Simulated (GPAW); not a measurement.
Computed results, one entry a study.

```json
{"subject": "MgCr2O4 (Fd-3m): the Cr K absorption edge", "lattice_ang": [[0.0, 4.1644, 4.1644], [4.1644, 0.0, 4.1644], [4.1644, 4.1644, 0.0]], "atoms": [["Cr", 0.125, 0.625, 0.125], ["Cr", 0.125, 0.125, 0.625], ["Cr", 0.625, 0.125, 0.125], ["Cr", 0.125, 0.125, 0.125], ["Mg", 0.75, 0.75, 0.75], ["Mg", 0.5, 0.5, 0.5], ["O", 0.8863, 0.8863, 0.3411], ["O", 0.3637, 0.9089, 0.3637], ["O", 0.8863, 0.8863, 0.8863], ["O", 0.9089, 0.3637, 0.3637], ["O", 0.8863, 0.3411, 0.8863], ["O", 0.3637, 0.3637, 0.9089], ["O", 0.3411, 0.8863, 0.8863], ["O", 0.3637, 0.3637, 0.3637]], "method": "X-ray absorption from dipole matrix elements to empty bands, plane-wave PAW LDA+U (and 1 further level or step)", "program": "GPAW 26.7.0", "settings_of_one_run": "Hubbard u Cr: 3 eV, absorber element Cr, edge K, core hole FCH, cutoff 500 eV, 4×4×4 k-mesh, smearing width 0.02 eV, collinear spin, charge keyword 0 e, hole distance 5.889 Å, k mesh spectrum 4×4×4, empty bands 109, core width tabulated 1.08 eV, starting moments on Cr, summing to 0 μB", "cost": "3 runs, 8.5 min in all on 4 MPI ranks of Intel Xeon Platinum 8259CL at 2.50GHz (Skylake/Cascade Lake), shared host (the runs of this entry)", "notes": "The holes are only 5.9 Å apart, so the shape is probably not converged with cell size; no larger cell was run here. The mesh is coarse (0.33 Å⁻¹ between points), so small maxima may be mesh ripples. The structure is a published determination, not relaxed.", "results": {"absorber_and_edge": "Cr K, atom 1 of the ground-state input (counted from 1)", "surroundings": "6 O at 1.99 Å (octahedral, site symmetry -3m)", "highest_intensity_below_24_ev": "18.6 eV above the zero, height 3.25", "photon_energy_of_the_zero_spin_polarised_hole_raw": "5970.8 eV (LDA puts this hole about 15 eV below PBE, itself good to a few eV)"}}
```

[Logs are printed without paths, hosts, clocks, repeated set-up lines and the standing remarks that a program may print on its own settings, such as how far it seeks lower states.]

[Hosts, paths, dates, database ids (printed as entryN), source tags and the programs' standing remarks are cut or masked in the printed files.]

[Lists of maxima count a maximum above −3 eV only where it reaches 4 % of the highest in the window and stands out from its surroundings by 2 % of it (1.5 % where it reaches 55 %); shoulders and weaker maxima are passed over, and of the rest the first, up to two pre-edge ones and the few strongest are named.]
